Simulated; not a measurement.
# H_F (−1) in a 40-atom cell of CsHgF3 (Pm-3m)

Aim: the structure, spin and electronic states of H_F in CsHgF3 (Pm-3m) with charge −1. The model is a cell of 40 host atoms with 1 F taken out and 1 H put in.

Calculated with an electronic-structure code; plane-wave PAW DFT, PBEsol; relaxation and single points of a defect supercell at fixed charge in a uniform background.

### 1. The structure

The cell holds 40 atoms: 8 Cs, 8 Hg, 23 F and 1 H. Cell: a = 9.143 Å, b = 9.143 Å, c = 9.143 Å, α = 90.0°, β = 90.0°, γ = 90.0°. It derives from CsHgF3 (space group Pm-3m). Nearest the centre at fractional (0.250, 0.500, 0.250): H15 at 0.00 Å, Hg2 at 2.29 Å, Hg12 at 2.29 Å, F13 at 3.23 Å, F9 at 3.23 Å, F3 at 3.23 Å, F4 at 3.23 Å, F14 at 3.23 Å. The cell carries charge −1.

As a file:

```xyz
40
Lattice="9.1429 0.0000 0.0000 0.0000 9.1429 0.0000 0.0000 0.0000 9.1429" Properties=species:S:1:pos:R:3 pbc="T T T"
Cs    0.0000    0.0000    0.0000
Hg    2.2857    2.2857    2.2857
F     0.0000    2.2857    2.2857
F     2.2857    2.2857    0.0000
F     2.2857    0.0000    2.2857
Cs    0.0000    0.0000    4.5715
Hg    2.2857    2.2857    6.8572
F     0.0000    2.2857    6.8572
F     2.2857    2.2857    4.5715
F     2.2857    0.0000    6.8572
Cs    0.0000    4.5715    0.0000
Hg    2.2857    6.8572    2.2857
F     0.0000    6.8572    2.2857
F     2.2857    6.8572    0.0000
H     2.2857    4.5715    2.2857
Cs    0.0000    4.5715    4.5715
Hg    2.2857    6.8572    6.8572
F     0.0000    6.8572    6.8572
F     2.2857    6.8572    4.5715
F     2.2857    4.5715    6.8572
Cs    4.5715    0.0000    0.0000
Hg    6.8572    2.2857    2.2857
F     4.5715    2.2857    2.2857
F     6.8572    2.2857    0.0000
F     6.8572    0.0000    2.2857
Cs    4.5715    0.0000    4.5715
Hg    6.8572    2.2857    6.8572
F     4.5715    2.2857    6.8572
F     6.8572    2.2857    4.5715
F     6.8572    0.0000    6.8572
Cs    4.5715    4.5715    0.0000
Hg    6.8572    6.8572    2.2857
F     4.5715    6.8572    2.2857
F     6.8572    6.8572    0.0000
F     6.8572    4.5715    2.2857
Cs    4.5715    4.5715    4.5715
Hg    6.8572    6.8572    6.8572
F     4.5715    6.8572    6.8572
F     6.8572    6.8572    4.5715
F     6.8572    4.5715    6.8572
```

Known beforehand: the electronic dielectric constant, 3.33, and the static one, 15.26, computed on the host (DFPT, PBEsol).

The cell's shortest repeat is 9.1 Å.

The run is spin-polarised, with the moment locked to 1 μB.

### 2. Relaxing the atoms, PBEsol

Random displacements of about 0.05 Å break the site symmetry at the start, so that the relaxation can reach a distorted minimum if there is one. Forces are taken at the zone centre alone. The cell holds 1 electron more than the neutral one, with a uniform background that keeps it neutral on the whole. The electron count is odd, so at least one spin is unpaired; this run locks the moment at 1 μB.

File qm1_M1.relax/input.yaml:

```yaml
crystal:
  lattice:
    - [4.57145785, 0.0, 0.0]
    - [0.0, 4.57145785, 0.0]
    - [0.0, 0.0, 4.57145785]
  atoms:
    - { symbol: Cs, position: [0.0, 0.0, 0.0] }
    - { symbol: Hg, position: [0.5, 0.5, 0.5] }
    - { symbol: F, position: [0.0, 0.5, 0.5] }
    - { symbol: F, position: [0.5, 0.5, 0.0] }
    - { symbol: F, position: [0.5, 0.0, 0.5] }
  supercell: [2, 2, 2]
  defects: [{ substitution: { at: 14, symbol: H } }]
total_charge: -1
basis:
  ecutwfc: 420
  xc_grid: 2
hamiltonian:
  xc: pbesol
kpoints:
  mp_grid: { grid: [1, 1, 1] }
magnetization:
  spin_polarized: true
  initial_magnetization: 1
  spin_locking: { lock_magnetization: hard }
scf:
  occupations: { method: fixed }
  max_iter: 60
output:
  forces: true
  charged_corrections: { epsilon: 3.33, static_epsilon: 15.26 }
relax:
  f_tol: 0.02
  max_steps: 80
  random_displacement: { amplitude: 0.05, seed: 6803 }
checkpoint:
  write: "../qm1_M1.relax.run"
  compress: false
  write_wavefunctions: true
  write_every: 100000
```

On the command line:

```console
> dft run input.yaml --threads 4 --pin off --max-ram 6594MiB --backend cpu --events-out ev --progress --plain --runs-dir out
```

Numbers of over 12 decimals in the logs are rounded to 6 here.

Log:

```text
[... repeated set-up lines and file paths are left out, and long positions are rounded to six places ...]
Engine: dft, aarch64-unknown-linux-gnu
Pseudopotentials: kind: paw
Pseudopotential: Cs, paw, valence charge 9, recommended cutoff 420 eV (normal), Cs.paw
Pseudopotential: Hg, paw, valence charge 20, recommended cutoff 420 eV (normal), Hg.paw
Pseudopotential: F, paw, valence charge 7, recommended cutoff 420 eV (normal), F.paw
Pseudopotential: H, paw, valence charge 1, recommended cutoff 420 eV (normal), H.paw
Functional definition: PBEsol
  exchange = pbesol_x
  correlation = pbesol_c
Crystal: 40 atoms, lattice volume = 764.283 Å³
Basis set: ecut = 420 eV, 14939 PW (Γ), exchange–correlation on 128×128×128 points (8 copies of the dense FFT grid, shifted against one another)
Bands: 238, of which v1, the nominal top of the filled ones, is band 198 counted from 1 (197 counted from 0)
Symmetry: 1 space group operations
k-points: 1
Non-local potential: Cs, projectors of the file, l = 0: 3, l = 1: 2, l = 2: 2, l = 3: 2
Non-local potential: Hg, projectors of the file, l = 0: 3, l = 1: 2, l = 2: 2, l = 3: 1
Non-local potential: F, projectors of the file, l = 0: 2, l = 1: 2, l = 2: 1
Non-local potential: H, projectors of the file, l = 0: 2, l = 1: 1
PAW form: soft (Blöchl's): semilocal exchange-correlation on the pseudo side does not see the compensation charge
PAW frozen core: Cs, regenerated for the run's functional, and the local potential with it (the file was generated under x = pbe(κ = 0.804, μ = 0.219515), c = pbe(β = 0.066725))
PAW frozen core: Hg, regenerated for the run's functional, and the local potential with it (the file was generated under x = pbe(κ = 0.804, μ = 0.219515), c = pbe(β = 0.066725))
PAW frozen core: F, regenerated for the run's functional, and the local potential with it (the file was generated under x = pbe(κ = 0.804, μ = 0.219515), c = pbe(β = 0.066725))
PAW one-centre angular grid: Cs, 194 points (default); XC on 64 Gauss nodes
PAW one-centre angular grid: Hg, 590 points (default); XC on 64 Gauss nodes
PAW one-centre angular grid: F, 110 points (default); XC on 64 Gauss nodes
PAW one-centre angular grid: H, 110 points (default); XC on 64 Gauss nodes
Initial density: superposition of atomic densities (chi_scale 0.1, normalization cell, long waves kept (reshape's long-wave potential 0.29 eV rms))
Starting moments: Σ|m| = 1 μB on 40 of 40 sites
Initial wavefunctions: pseudopotential atomic-orbital guess
Functional: x = pbesol(κ = 0.804, μ = 0.123457), c = pbesol(β = 0.046)
SCF iter   1: F=—  HF=-172538.170452 eV  |F-HF|=—  |Δ(HF+E_count)|=         —  Δρ=1.08e-1 (↑1.05e-1 ↓1.08e-1)  dr2=3.17e2  dr2_m=1.35e-1  M=1.000 μB ∫|m|=1.090 μB  β_m=0.30  ethr=3.10e-3  ⟨swp⟩=5.0  Hψ=1431  notcnv=0  defer=70
preconditioner: auto → Resta (q_TF=auto, 2.444 Å⁻¹)  ε∞=4.8  [insulator: Δε(μ)=0.116 eV  Ē_g=12.285 eV  n_scr=178 (ndim 8)  ℏωp=23.8 eV  f_vac=0.027  ε∞_Penn≈4.8]
spin=Collinear: Resta preconditioning applied to the charge; magnetization (m = ρ↑ − ρ↓) channel mixes plain (no charge-response kernel on spin).
SCF iter   2: F=—  HF=-172470.663382 eV  |F-HF|=—  |Δ(HF+E_count)|=    6.75e1  Δρ=2.58e-2 (↑2.58e-2 ↓2.49e-2)  dr2=2.80e1  dr2_m=3.23e-2  M=1.000 μB ∫|m|=1.016 μB  β_m=0.34  ethr=3.10e-3  ⟨swp⟩=4.0  Hψ=1053  notcnv=0  defer=76
SCF iter   3: F=—  HF=-172464.414936 eV  |F-HF|=—  |Δ(HF+E_count)|=    6.25e0  Δρ=1.24e-2 (↑1.20e-2 ↓1.24e-2)  dr2=6.94e0  dr2_m=1.69e-2  M=1.000 μB ∫|m|=1.029 μB  β_m=0.56  ethr=3.10e-3  ⟨swp⟩=2.0  Hψ=738  notcnv=0  defer=74
SCF iter   4: F=—  HF=-172462.581506 eV  |F-HF|=—  |Δ(HF+E_count)|=    1.83e0  Δρ=7.19e-3 (↑6.33e-3 ↓7.19e-3)  dr2=1.35e0  dr2_m=8.24e-3  M=1.000 μB ∫|m|=1.055 μB  β_m=0.56  ethr=1.76e-3  ⟨swp⟩=2.5  Hψ=802  notcnv=0  defer=76
SCF iter   5: F=—  HF=-172462.237306 eV  |F-HF|=—  |Δ(HF+E_count)|=   3.44e-1  Δρ=2.58e-3 (↑2.28e-3 ↓2.58e-3)  dr2=2.34e-1  dr2_m=2.90e-3  M=1.000 μB ∫|m|=1.075 μB  β_m=0.63  ethr=3.42e-4  ⟨swp⟩=2.0  Hψ=821  notcnv=0  defer=75
SCF iter   6: F=—  HF=-172462.193284 eV  |F-HF|=—  |Δ(HF+E_count)|=   4.40e-2  Δρ=9.17e-4 (↑9.17e-4 ↓9.03e-4)  dr2=3.21e-2  dr2_m=3.44e-4  M=1.000 μB ∫|m|=1.093 μB  β_m=0.79  ethr=5.93e-5  ⟨swp⟩=3.0  Hψ=682  notcnv=0  defer=77
SCF iter   7: F=—  HF=-172462.196379 eV  |F-HF|=—  |Δ(HF+E_count)|=   3.10e-3  Δρ=6.03e-4 (↑6.03e-4 ↓6.03e-4)  dr2=7.29e-3  dr2_m=1.95e-5  M=1.000 μB ∫|m|=1.103 μB  β_m=0.71  ethr=8.12e-6  ⟨swp⟩=3.0  Hψ=781  notcnv=0  defer=77
SCF iter   8: F=—  HF=-172462.196987 eV  |F-HF|=—  |Δ(HF+E_count)|=   6.08e-4  Δρ=2.20e-4 (↑2.12e-4 ↓2.20e-4)  dr2=9.61e-4  dr2_m=3.71e-6  M=1.000 μB ∫|m|=1.104 μB  β_m=0.68  ethr=1.85e-6  ⟨swp⟩=2.5  Hψ=804  notcnv=0  defer=77
SCF iter   9: F=—  HF=-172462.196971 eV  |F-HF|=—  |Δ(HF+E_count)|=   1.56e-5  Δρ=4.37e-5 (↑4.37e-5 ↓4.25e-5)  dr2=5.39e-5  dr2_m=5.92e-7  M=1.000 μB ∫|m|=1.104 μB  β_m=0.83  ethr=2.43e-7  ⟨swp⟩=2.0  Hψ=722  notcnv=0  defer=77
SCF iter  10: F=—  HF=-172462.197020 eV  |F-HF|=—  |Δ(HF+E_count)|=   4.81e-5  Δρ=3.53e-5 (↑3.53e-5 ↓3.53e-5)  dr2=2.56e-5  dr2_m=2.29e-8  M=1.000 μB ∫|m|=1.104 μB  β_m=0.72  ethr=2.53e-9  ⟨swp⟩=4.0  Hψ=1468  notcnv=0
SCF iter  11: F=-172462.197019 eV  HF=-172462.197019 eV  |F-HF|=3.78e-7  |Δ(HF+E_count)|=   9.90e-8  Δρ=1.33e-5 (↑1.30e-5 ↓1.33e-5)  dr2=4.18e-6  dr2_m=3.83e-9  M=1.000 μB ∫|m|=1.103 μB  ethr=2.53e-9  ⟨swp⟩=2.0  Hψ=1500  notcnv=0
SCF 1 converged in 11 iterations: F = -172462.197019 eV  dr2 = 4.18e-6
  greatest PAW one-centre occupation: 1.000 electrons in one spin orbital (limit 2), on the Hg atom at site 1 (counted from 0), in its partial waves of l = 0
relax step   1: F+E_penalty+E_count = -172462.19701906 eV  Δ(F+E_penalty+E_count) = +0.000e0 eV  max|allowed force component| = 1.115e0 eV/Å  Δτ_max = 0.0000 Å  (11 SCF iters, dr2 threshold 1.00e-5 eV, accepted)
[... the SCF cycles and remarks between the steps are left out from here to the last step ...]
relax step   2: F+E_penalty+E_count = -172462.62143702 eV  Δ(F+E_penalty+E_count) = -4.244e-1 eV  max|allowed force component| = 6.881e-1 eV/Å  Δτ_max = 0.1880 Å  (8 SCF iters, dr2 threshold 7.77e-5 eV, accepted)
relax step   3: F+E_penalty+E_count = -172462.80458905 eV  Δ(F+E_penalty+E_count) = -1.832e-1 eV  max|allowed force component| = 3.148e-1 eV/Å  Δτ_max = 0.1362 Å  (8 SCF iters, dr2 threshold 2.96e-5 eV, accepted)
relax step   4: F+E_penalty+E_count = -172462.86389841 eV  Δ(F+E_penalty+E_count) = -5.931e-2 eV  max|allowed force component| = 3.256e-1 eV/Å  Δτ_max = 0.0897 Å  (7 SCF iters, dr2 threshold 2.07e-5 eV, accepted)
[...]
NSCF: frozen V_eff on 1 k-points
the band table was solved once a step of the walk had ended and its energy, with any forces and stress, was formed, with the checks that follow a solve (1927 applications of the Hamiltonian). They found nothing against the state; [...]
SCF converged after 8 iterations
Stability checked in part: among states of this total moment the steps that led to this state did not find it unstable. No probe was made; neither looks for a lower state of another moment (fixed_total_moment; see scf.lower_state_search)
Magnetization: 1.0000 μB (198.0000 up, 197.0000 down)
Absolute magnetization: 1.0889 μB (∫|ρ↑−ρ↓|, with the PAW one-centre terms)
Spin contamination: 0.0009 ħ² per cell (⟨S²⟩ above its minimum at these occupations)
Per-site moments (μB) at R_I (Å): [(0.00101687, 1.302047), (0.022831, 0.919605), (0.00239071, 0.919625), [... 37 left out ...]
Free energy (F): -172463.021739 eV
Harris-Foulkes:  -172463.021739 eV  (|F-HF|=6.34e-9)
Internal energy: -172463.021739 eV  (E = F + TS)
E sigma→0 (E₀):  -172463.021739 eV
Fermi energy:    6.897775 (↑ 6.897775, ↓ 5.726388) eV
--- Per-component energies (eV) ---
  E_band       = -4821.670608
  E_kinetic    = 10717.400404
  E_local      = -45866.024234  (includes V_loc(G=0)·N_el)
  E_nonlocal   = 2587.271990
  E_hartree    = 19207.061575
  E_xc         = -4950.596094
  E_vxc        = -5446.568713  (∫ρ·V_xc dr)
  E_paw        = -122726.382572  (= ΣΔE_a)
  E_vpaw       = -5227.926625  (= ΣTr[D̂ρ^β])
  E_aug_tail   = 0.052436  (compensation charges beyond the density's cutoff)
  E_ewald      = -31436.563915
  E_core_change = 4.758671  (= ΣΔE_core)
  E_smearing   = -0.000000  (= −TS)
  E_closure    = 0.000000  (closes the sum)
  E_deformation_potential = -13.917444  (in the stress; not in F)
  Σ components = -172463.021739   (vs F -172463.021739, Δ=0.00e0)
--- Forces (eV/Å), atoms counted from 1 ---
  atom   1  Cs    -0.00067089    -0.00114864    -0.00045294
  atom   2  Hg    -0.00079993    -0.00498237     0.00013257
  atom   3  F      0.00438529    -0.00008654    -0.00027631
  atom   4  F      0.00028046    -0.00006051     0.00412148
  atom   5  F      0.00036075    -0.00461325    -0.00023525
  atom   6  Cs    -0.00044865    -0.00124928     0.00068166
  atom   7  Hg     0.00021568    -0.00073474     0.00010333
  atom   8  F      0.00001911     0.00050062     0.00027934
  atom   9  F     -0.00046486    -0.00010705    -0.00399716
  atom  10  F      0.00016182     0.00038007    -0.00002665
  atom  11  Cs     0.00133696     0.00065781     0.00113636
  atom  12  Hg    -0.00068453     0.01539703    -0.00013916
  atom  13  F     -0.00067850     0.00005992     0.00066708
  atom  14  F     -0.00064739     0.00020900    -0.00018963
  atom  15  H     -0.00044815    -0.00372728     0.00007288
  atom  16  Cs     0.00107354     0.00027793    -0.00127735
  atom  17  Hg     0.00011565    -0.00039509    -0.00021675
  atom  18  F      0.00039487     0.00022264    -0.00092741
  atom  19  F      0.00084573     0.00009434     0.00070325
  atom  20  F      0.00015903     0.00049899    -0.00006816
  atom  21  Cs     0.00057209    -0.00076212    -0.00070739
  atom  22  Hg    -0.00011123    -0.00075790    -0.00008781
  atom  23  F     -0.00380128    -0.00016739     0.00044768
  atom  24  F     -0.00037155     0.00046411    -0.00015723
  atom  25  F      0.00000036     0.00043065    -0.00003085
  atom  26  Cs     0.00069658    -0.00084174     0.00053762
  atom  27  Hg    -0.00004250    -0.00105490     0.00000195
  atom  28  F      0.00011523     0.00036151    -0.00026234
  atom  29  F      0.00019143     0.00042160    -0.00009085
  atom  30  F     -0.00045307     0.00018459     0.00010406
  atom  31  Cs    -0.00076081     0.00086831     0.00110796
  atom  32  Hg     0.00041032    -0.00039921    -0.00012396
  atom  33  F      0.00027263     0.00016840    -0.00083228
  atom  34  F      0.00086605    -0.00017280     0.00056774
  atom  35  F      0.00011356     0.00055935    -0.00012643
  atom  36  Cs    -0.00098332     0.00056965    -0.00082165
  atom  37  Hg    -0.00002258     0.00022812     0.00003184
  atom  38  F     -0.00047209    -0.00032509     0.00078399
  atom  39  F     -0.00087306     0.00006761    -0.00034695
  atom  40  F      0.00014746    -0.00102563    -0.00008988
  max |Σ_I F_I| component: 1.07e-5 eV/Å
--- Charged-cell corrections in eV (Makov–Payne, q = -1.000 e, ε = 15.260) ---
  F (periodic)     = -172463.021739  (uncorrected; the corrections below are reported, never added to it)
  E_corr1          = +0.146416  (monopole, q²α_M/2εL)
  F Makov-Payne    = -172462.875324  (F + E_corr1; no measured alignment; for a localised charge, not one spread in a band: unchecked)
  no potential alignment in this run, which stands beside a crystal: run the host's input off dft write-host-input, and read the two finished runs by dft place-levels (neither reads a slab, a wire or a sheet, whose cell leaves a vacuum)
--- Band table (eV) ---
  k-point 0 ↑: bands = ["-107.3078", "-107.1391", "-106.6386", "-106.6386", [... 230 left out ...] "14.4980", "14.4980", "14.6412", "14.7098"]
  k-point 0 ↓: bands = ["-107.2729", "-107.1358", "-106.6328", "-106.6328", [... 230 left out ...] "14.5171", "14.5171", "14.6513", "14.7242"]
--- Relaxed structure (10 steps of the walk, 10 accepted, 0 SCFs on fresh bases) ---
  F+E_penalty+E_count = -172463.02173933 eV   max|allowed force component| = 1.540e-2 eV/Å
  atoms:
    - { symbol: Cs, position: [0.000516, -0.003685, 0.001014] }
    - { symbol: Hg, position: [0.249745, 0.244844, 0.249936] }
    - { symbol: F, position: [0.006231, 0.257407, 0.249494] }
    - { symbol: F, position: [0.250149, 0.258467, 0.006481] }
    - { symbol: F, position: [0.250736, -0.042516, 0.249565] }
    - { symbol: Cs, position: [0.000770, -0.003581, 0.499238] }
    - { symbol: Hg, position: [0.249723, 0.252770, 0.749955] }
    - { symbol: F, position: [0.000525, 0.253316, 0.750383] }
    - { symbol: F, position: [0.249226, 0.257892, 0.493419] }
    - { symbol: F, position: [0.249039, 0.005441, 0.750367] }
    - { symbol: Cs, position: [-0.009050, 0.501899, -0.009384] }
    - { symbol: Hg, position: [0.249633, 0.721786, 0.250011] }
    - { symbol: F, position: [-0.008304, 0.755628, 0.253589] }
    - { symbol: F, position: [0.246055, 0.753796, -0.008159] }
    - { symbol: H, position: [0.249003, 0.541553, 0.250272] }
    - { symbol: Cs, position: [-0.009622, 0.501910, 0.508749] }
    - { symbol: Hg, position: [0.249717, 0.752813, 0.749940] }
    - { symbol: F, position: [-0.001458, 0.747681, 0.746956] }
    - { symbol: F, position: [0.253296, 0.754847, 0.508037] }
    - { symbol: F, position: [0.250437, 0.500648, 0.749516] }
    - { symbol: Cs, position: [0.498649, -0.003870, 0.000797] }
    - { symbol: Hg, position: [0.749691, 0.252772, 0.249953] }
    - { symbol: F, position: [0.493172, 0.258971, 0.250421] }
    - { symbol: F, position: [0.749244, 0.252335, 0.000769] }
    - { symbol: F, position: [0.748698, 0.005441, 0.250211] }
    - { symbol: Cs, position: [0.498958, -0.003770, 0.498897] }
    - { symbol: Hg, position: [0.749699, 0.247988, 0.749963] }
    - { symbol: F, position: [0.498901, 0.251913, 0.749520] }
    - { symbol: F, position: [0.750107, 0.252892, 0.499146] }
    - { symbol: F, position: [0.750673, -6.065117832939247e-5, 0.749596] }
    - { symbol: Cs, position: [0.508908, 0.501953, -0.008739] }
    - { symbol: Hg, position: [0.749796, 0.752814, 0.249954] }
    - { symbol: F, position: [0.507890, 0.753033, 0.246352] }
    - { symbol: F, position: [0.752725, 0.748717, -0.001256] }
    - { symbol: F, position: [0.750865, 0.500650, 0.249681] }
    - { symbol: Cs, position: [0.508434, 0.501956, 0.509155] }
    - { symbol: Hg, position: [0.749745, 0.751666, 0.749943] }
    - { symbol: F, position: [0.500942, 0.749179, 0.752970] }
    - { symbol: F, position: [0.746715, 0.748139, 0.501143] }
    - { symbol: F, position: [0.749231, 0.499755, 0.750134] }
```

Wall time 72 s (4 threads of Arm Neoverse V2, shared host); peak memory 1.4 GiB.

Step by step:

```
step  energy less that of the first step (eV)  largest force component (eV/Å)
   1                                   0.0000                          1.1153
   2                                  -0.4244                          0.6881
   3                                  -0.6076                          0.3148
   4                                  -0.6669                          0.3256
   5                                  -0.6884                          1.0249
   6                                  -0.8065                          0.1247
   7                                  -0.8173                          0.0545
   8                                  -0.8199                          0.1128
   9                                  -0.8240                          0.0284
  10                                  -0.8247                          0.0154
```

The atoms that moved most (Å, from the sites as typed, ahead of the random displacement, the mean shift of all atoms taken out):

```
atom      dx      dy      dz  length
  F5   0.009  -0.397  -0.004   0.397
 H15  -0.007   0.372   0.003   0.372
Hg12  -0.001  -0.266   0.001   0.266
Cs16  -0.086   0.009   0.080   0.118
Cs11  -0.080   0.009  -0.085   0.118
Cs36   0.080   0.010   0.084   0.116
Cs31   0.084   0.010  -0.079   0.116
 F23  -0.060   0.074   0.004   0.095
```

Final coordinates:

```xyz
40
Lattice="9.1429 0.0000 0.0000 0.0000 9.1429 0.0000 0.0000 0.0000 9.1429" Properties=species:S:1:pos:R:3 pbc="T T T"
Cs    0.0047   -0.0337    0.0093
Hg    2.2834    2.2386    2.2851
F     0.0570    2.3535    2.2811
F     2.2871    2.3631    0.0593
F     2.2925   -0.3887    2.2818
Cs    0.0070   -0.0327    4.5645
Hg    2.2832    2.3111    6.8568
F     0.0048    2.3160    6.8607
F     2.2786    2.3579    4.5113
F     2.2769    0.0497    6.8605
Cs   -0.0827    4.5888   -0.0858
Hg    2.2824    6.5992    2.2858
F    -0.0759    6.9086    2.3185
F     2.2497    6.8919   -0.0746
H     2.2766    4.9514    2.2882
Cs   -0.0880    4.5889    4.6514
Hg    2.2831    6.8829    6.8566
F    -0.0133    6.8360    6.8294
F     2.3159    6.9015    4.6449
F     2.2897    4.5774    6.8528
Cs    4.5591   -0.0354    0.0073
Hg    6.8544    2.3111    2.2853
F     4.5090    2.3677    2.2896
F     6.8503    2.3071    0.0070
F     6.8453    0.0497    2.2877
Cs    4.5619   -0.0345    4.5614
Hg    6.8544    2.2673    6.8568
F     4.5614    2.3032    6.8528
F     6.8582    2.3122    4.5636
F     6.8633   -0.0006    6.8535
Cs    4.6529    4.5893   -0.0799
Hg    6.8553    6.8829    2.2853
F     4.6436    6.8849    2.2524
F     6.8821    6.8455   -0.0115
F     6.8651    4.5774    2.2828
Cs    4.6486    4.5893    4.6552
Hg    6.8549    6.8724    6.8567
F     4.5801    6.8497    6.8843
F     6.8272    6.8402    4.5819
F     6.8502    4.5692    6.8584
```

The largest force component ends at 0.0154 eV/Å, within the tolerance of 0.02 eV/Å. The energy fell by 0.82 eV, counted from the randomly displaced start.

Neighbours of H15 at the end:

```
atom  distance (Å)
Hg12         1.648
 Hg2         2.713
 F33         3.057
 F14         3.058
 F19         3.059
 F13         3.060
Cs16         3.363
Cs11         3.367
Cs36         3.370
Cs31         3.374
 F23         3.415
  F4         3.416
  F9         3.416
  F3         3.417
```

[end of part 1 of 3]

[Logs are printed without paths, hosts, clocks, repeated set-up lines and the standing remarks that a program may print on its own settings, such as how far it seeks lower states.]

[Hosts, paths, dates, database ids (printed as entryN), source tags and the programs' standing remarks are cut or masked in the printed files.]

[A defect's name tells the site on which it was built; relaxed atoms can leave that site.]

[For some hosts the program warned that the k-mesh of the response run may be too coarse for force constants and the static dielectric constant; such warnings are not shown here.]
